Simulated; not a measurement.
# Charge state 0 of Mo_Al in AlN (P6_3mc), part 2 of 2

How does the lattice of AlN (P6_3mc) respond to Mo_Al at charge 0, and which states lie at the filling edge? The model is a cell of 72 host atoms with 1 Al taken out and 1 Mo put in.

Plane-wave PAW DFT, r2SCAN; relaxation and single points of a defect supercell.

So far: Set-up; Relaxing the atoms, r2SCAN.

### 2. Relaxing the atoms, r2SCAN (continued)

Level of this step: plane-wave PAW DFT, r2SCAN; relaxation of all atoms of a defect supercell; PAW set soft_1.

Relaxation path:

```csv
step,energy less that of the first step (eV),largest force component (eV/Å)
1,0.0000,5.6081
2,-2.9516,2.1817
3,-3.7387,0.9857
4,-3.8005,1.2544
5,-3.8503,0.1061
6,-3.8516,0.0601
7,-3.8473,0.3969
8,-3.8522,0.0449
9,-3.8526,0.0418
10,-3.8505,0.1385
11,-3.8529,0.0096
```

Relaxation steps 7, 10 were tried and not accepted.

The atoms that moved most (Å, from the sites as typed, ahead of the random displacement, the mean shift of all atoms taken out):

```csv
atom,dx,dy,dz,length
Mo34,0.076,-0.021,-0.324,0.334
N35,0.176,-0.110,-0.056,0.215
N43,-0.026,0.183,-0.043,0.190
N11,-0.161,-0.070,-0.033,0.179
N36,0.005,-0.001,0.094,0.094
Al33,0.055,-0.031,-0.048,0.079
Al26,0.017,-0.052,0.035,0.065
Al41,-0.001,0.055,-0.020,0.059
```

The largest force component ends at 0.0096 eV/Å, within the tolerance of 0.02 eV/Å. The energy fell by 3.85 eV, counted from the randomly displaced start.

Neighbours of Mo34 at the end:

```csv
atom,distance (Å)
N35,1.952
N43,2.023
N11,2.047
N40,2.226
N36,2.661
Al33,2.841
Al41,2.877
Al9,2.885
```

### 3. Single point

Defect states can disperse in a cell of this size, so the energy is taken again at a 2×2×2 shifted mesh, on the relaxed structure. This run also reports how far each state near the gap is spread, and the spin density at the nuclei.

The sampling is now a 2×2×2 shifted mesh.

q0_M1.point/input.yaml reads:

```yaml
crystal:
  checkpoint: "../q0_M1.relax.run"
  host: checkpoint
basis:
  ecutwfc: 500
  xc_grid: 2
hamiltonian:
  xc: r2scan
  pseudopotentials: { kind: paw, paw: { folder: soft_1 } }
kpoints:
  mp_grid: { grid: [2, 2, 2], shift: [0.5, 0.5, 0.5] }
magnetization:
  spin_polarized: true
  initial_magnetization: 1
  spin_locking: { lock_magnetization: hard }
scf:
  occupations: { method: fermi_dirac, width: 0.01 }
  max_iter: 60
output:
  forces: true
  eigenvalues: true
  charged_corrections:
    epsilon: [4.49, 4.49, 4.72]
    static_epsilon: [8.15, 8.15, 9.65]
    defect_position: [0.444444, 0.555556, 0.499602]
  eigenstates: { localisation: true }
  populations: true
  efg: {}
checkpoint:
  read: "../q0_M1.relax.run"
  write: "../q0_M1.point.run"
  compress: false
  write_wavefunctions: false
  write_every: 100000
```

Command:

```console
dft run input.yaml --threads 4 --pin off --max-ram 15073MiB --backend cpu --events-out ev --progress --plain --runs-dir out
```

Numbers of over 12 decimals in the logs are rounded to 6 here.

The log of the run:

```text
[...]
crystal.checkpoint: the structure is that of <dir>, a `relax` run, at its step 11: its result, under r2scan at a charge of 0 e; 72 atoms read, 1 with a starting moment; crystal.structure_sha256 for this input is
Mo: output.efg is read without spin–orbit coupling, which moves field gradients at and beside such atoms by some per cent and up to a factor of two; PAW files take it under magnetization.noncollinear and magnetization.spin_orbit
[...]
Crystal: 72 atoms, lattice volume = 748.907 Å³
Basis set: ecut = 500 eV, 18913 PW (Γ), exchange–correlation on 144×144×150 points (8 copies of the dense FFT grid, shifted against one another)
Bands: 222, of which v1, the nominal top of the filled ones, is band 150 counted from 1 (149 counted from 0)
Symmetry: 1 space group operations
[...]
k-points: 4 of 8 (time reversal used)
[...]
Stability of the state it starts from, as read at its close in the collinear treatment: not read, because the mixer in use, unlike msr1, does not test its closes by its own steps (another_mixer); its run was given moments
Starting moments: Σ|m| = 1 μB on 1 of 72 sites; this step starts from the density that it was given
[...]
SCF iter  11: F=-37846.855886 eV  HF=-37846.855886 eV  |F-HF|=2.80e-9  |Δ(HF+E_count)|=   1.72e-8  Δρ=6.09e-7 (↑6.09e-7 ↓5.65e-7)  dr2=4.92e-9  dr2_τ=8.66e-11  dr2_m=5.85e-10  M=1.000 μB ∫|m|=1.269 μB  ethr=7.23e-12  ⟨swp⟩=3.9  Hψ=4207  notcnv=0
SCF 1 converged in 11 iterations: F = -37846.855886 eV  dr2 = 4.92e-9
[...]
this state was not tested for a lower state beside it, because the mixer in use, unlike msr1, does not test its closes by its own steps (another_mixer; see scf.mixing.algorithm and scf.lower_state_search)
SCF converged after 11 iterations
Magnetization: 1.0000 μB (150.0000 up, 149.0000 down)
Absolute magnetization: 1.2834 μB (∫|ρ↑−ρ↓|, with the PAW one-centre terms)
[...]
Per-site moments (μB) at R_I (Å): [(8.725970975672236e-6, 0.776117), (0.00118569, 0.767015), (-0.000606286, 0.778851), [... 69 left out ...]
Free energy (F): -37846.855886 eV
[...]
Internal energy: -37846.855886 eV  (E = F + TS)
E sigma→0 (E₀):  -37846.855886 eV
Fermi energy:    10.915599 (↑ 10.784731, ↓ 10.915599) eV
[...]
--- Forces (eV/Å), atoms counted from 1 ---
  atom   1  Al     0.02679443    -0.00740993    -0.02718813
  atom   2  Al     0.01990912    -0.00486265     0.01239932
  [... 6 atoms left out ...]
  atom   9  Al     0.04600556    -0.02932497    -0.04621201
  [... 1 atom left out ...]
  atom  11  N      0.08401424    -0.02498499     0.04044074
  [... 1 atom left out ...]
  atom  13  Al     0.02991141    -0.02359242    -0.01173400
  [... 20 atoms left out ...]
  atom  34  Mo    -0.14828405     0.07186450    -0.08672664
  atom  35  N      0.06419871    -0.02353146     0.05239359
  atom  36  N     -0.04858419     0.02827014     0.01769222
  atom  37  Al     0.02543933    -0.01974278    -0.01322710
  [... 2 atoms left out ...]
  atom  40  N     -0.02643973     0.01679890     0.02366459
  [... 2 atoms left out ...]
  atom  43  N      0.06092354    -0.05772890     0.04071076
  [... 1 atom left out ...]
  atom  45  Al     0.03131825    -0.01247293    -0.01330087
  [... 27 atoms left out ...]
  max |Σ_I F_I| component: 7.82e-2 eV/Å
--- PAW observables at the nuclei: V_zz in 10²¹ V/m², potentials from the cell's mean, atoms counted from 1 ---
  [... 16 lines on atoms farther from the defect left out ...]
  atom   9  Al V_zz =    -0.689993   η = 0.2796   by run symmetry: allowed
            electrostatic potential = -1231.207588 V   contact ρ = 10108.260296 e/Å³   contact ρ_s (e/Å³): all electrons +0.011996, valence +0.012295
  [... 2 lines on atoms farther from the defect left out ...]
  atom  11  N  V_zz =    -1.606266   η = 0.0709   by run symmetry: allowed
[...]
atom  13  Al V_zz =    +1.143482   η = 0.9126   by run symmetry: allowed
[...]
atom  34  Mo V_zz =    +9.694481   η = 0.2024   by run symmetry: allowed
[...]
atom  35  N  V_zz =    +0.723844   η = 0.8749   by run symmetry: allowed
[...]
atom  36  N  V_zz =    +2.070866   η = 0.2152   by run symmetry: allowed
[...]
atom  37  Al V_zz =    -0.946438   η = 0.9446   by run symmetry: allowed
[...]
atom  40  N  V_zz =    +1.824787   η = 0.5389   by run symmetry: allowed
[...]
atom  43  N  V_zz =    -1.333056   η = 0.2793   by run symmetry: allowed
[...]
atom  45  Al V_zz =    +1.083613   η = 0.9278   by run symmetry: allowed
[...]
--- Band table (eV; the first three rows and the last of 8) ---
[...]
[... further k-points left out ...]
--- Löwdin populations: 72 sites ---
  site symbol       q [e]    m [muB]
     0     Al      1.8625     0.0001
     1     Al      1.8762     0.0011
  [... 6 atoms left out ...]
     8     Al      1.8801     0.0023
  [... 1 atom left out ...]
    10      N      5.9629    -0.0043
  [... 1 atom left out ...]
    12     Al      1.8762     0.0003
  [... 20 atoms left out ...]
    33     Mo     13.1500     0.8820
    34      N      5.9173     0.0578
    35      N      6.0278     0.0048
    36     Al      1.8784     0.0023
  [... 2 atoms left out ...]
    39      N      5.9839     0.0041
  [... 2 atoms left out ...]
    42      N      5.9535     0.0115
  [... 1 atom left out ...]
    44     Al      1.8767     0.0008
  [... 27 atoms left out ...]
  spilling = 0.008208 (of n_electrons = 299.000000)
```

Wall time 3.5 min (4 threads of Arm Neoverse V1, shared host); peak memory 4.7 GiB.

Under r2SCAN at a 2×2×2 shifted mesh the largest force component on this structure is 0.15 eV/Å, so it isn't at rest in these settings.

From eigenstates.tsv, first k-point; energies on the run's zero. The participation number counts the atoms that a state is spread over, of 72; bands count from 0.

```csv
spin,band,energy (eV),occupation,participation,largest share on,share
down,143,6.683,1.00,29.2,N11,0.08
down,144,6.749,1.00,43.3,N39,0.04
down,145,6.787,1.00,38.9,N39,0.05
down,146,6.821,1.00,39.2,N44,0.04
down,147,6.920,1.00,45.6,N51,0.03
down,148,10.477,1.00,2.5,Mo34,0.62
down,149,11.395,0.00,2.8,Mo34,0.59
down,150,11.687,0.00,4.5,Mo34,0.44
down,151,11.841,0.00,4.0,Mo34,0.47
down,152,12.508,0.00,5.5,Mo34,0.40
down,153,13.180,0.00,64.4,Al18,0.03
up,144,6.743,1.00,42.5,N23,0.04
up,145,6.777,1.00,38.6,N39,0.05
up,146,6.810,1.00,38.8,N44,0.04
up,147,6.913,1.00,44.9,N24,0.03
up,148,9.653,1.00,2.5,Mo34,0.62
up,149,10.120,1.00,2.4,Mo34,0.64
up,150,11.473,0.00,4.4,Mo34,0.45
up,151,11.608,0.00,3.9,Mo34,0.48
up,152,12.282,0.00,5.0,Mo34,0.42
up,153,13.170,0.00,64.6,Al18,0.03
up,154,13.237,0.00,65.8,Al38,0.03
```

Under r2SCAN at the first k-point of a 2×2×2 shifted mesh, the highest filled state is spin down, spread over 3 of 72 atoms, and the lowest empty one, 0.92 eV above it, is spin down, spread over 3 of 72 atoms.

Valence electrons by atom (Löwdin), nearest atoms first, with the excess over far atoms of the same element, which can also hold differences between inequivalent host sites (the log counts sites from 0):

```csv
atom,distance from the centre (Å),electrons,excess
Mo34,0.33,13.150,-
N40,1.90,5.984,-0.086
N11,2.06,5.963,-0.108
N43,2.08,5.953,-0.117
N35,2.10,5.917,-0.153
N36,2.98,6.028,-0.043
Al13,3.05,1.876,0.013
Al45,3.06,1.877,0.014
```

The largest moments in the atoms' spheres: Mo34 0.47, N35 0.05, N43 0.01, N40 0.00, N36 0.00, Al33 0.00 μB.

Contact couplings A = (2/3) μ0 ge μB gN μN ρs / (2S h), for each element's most abundant magnetic isotope:

```csv
atom,isotope,distance from the centre (Å),contact spin density (e/Å³),A (MHz)
Mo34,95Mo,0.33,-2.04,88.6
Al33,27Al,3.14,0.157,27.2
Al58,27Al,3.15,0.103,17.9
Al66,27Al,3.14,0.103,17.7
Al26,27Al,3.16,0.0858,14.8
Al2,27Al,3.13,0.0857,14.8
Al37,27Al,3.06,0.0627,10.8
Al41,27Al,3.12,0.0469,8.1
Al42,27Al,3.15,0.0392,6.8
Al10,27Al,3.14,0.0276,4.8
```

From the caveats of place-levels on the r2SCAN run of this state at a 2×2×2 shifted mesh, each cut to its opening words:

- charge 0 (1 μB): its displacements don't fall off away from the defect: farther atoms stand 0.012 Å off the host's places
- charge 0 (1 μB): flagged: stability check not made

### 4. Results

```yaml
charge: 0
total_moment: 1.00 μB, locked in the input
energy_over_the_lowest_state_of_this_charge_uncorrected: 0.03 eV
energy_gained_in_the_first_finished_relaxation_of_this_state_as_set_up: 3.85 eV, from the randomly displaced start
largest_displacement_from_the_ideal_sites: 0.33 Å
neighbours_of_mo34: N 1.95, N 2.02, N 2.05, N 2.23, N 2.66, Al 2.84, Al 2.88, Al 2.89 Å
move_of_mo34_off_its_site: 0.33 Å
highest_filled_state_at_the_first_k_point: spin down, spread over 3 of 72 atoms
lowest_empty_state_at_the_first_k_point: 0.92 eV above it, spin down, spread over 3 of 72 atoms
largest_contact_hyperfine_coupling: 89 MHz (95Mo, Mo34)
```

**Reading.** At charge 0 the cell relaxes by 3.85 eV from its start (a figure that depends in part on that start) in its first finished relaxation; after the last one (r2SCAN) atoms stand up to 0.33 Å from the ideal sites; at the first k-point the highest filled state is spread over 3 of 72 atoms and the lowest empty one lies 0.92 eV above it. place-levels (r2SCAN) holds charge 0 at 3 μB (lowest) and 1 μB (0.03 eV over the lowest), and puts (+1/0) at 3.30 eV and (0/−1) at 3.86 eV above the valence top, with a gap of 4.88 eV. Another run of this charge, with another spin or start, lies 0.03 eV lower under r2SCAN at a 2×2×2 shifted mesh, a margin that sampling or further relaxation can turn. The energy fell by 3.853 eV from the randomly displaced start; against the sites as typed, Mo34 ends farthest off, by 0.33 Å, once the mean shift is taken out. What this leaves open: r2SCAN makes the gap too small and tends to spread out bound carriers; force components of up to 0.15 eV/Å remain in a run at the final settings.

[Logs are printed without paths, hosts, clocks, repeated set-up lines and the standing remarks that a program may print on its own settings, such as how far it seeks lower states.]

[Hosts, paths, dates, database ids (printed as entryN), source tags and the programs' standing remarks are cut or masked in the printed files.]

[A defect's name tells the site on which it was built; relaxed atoms can leave that site.]

[For some hosts the program warned that the k-mesh of the response run may be too coarse for force constants and the static dielectric constant; such warnings are not shown here.]
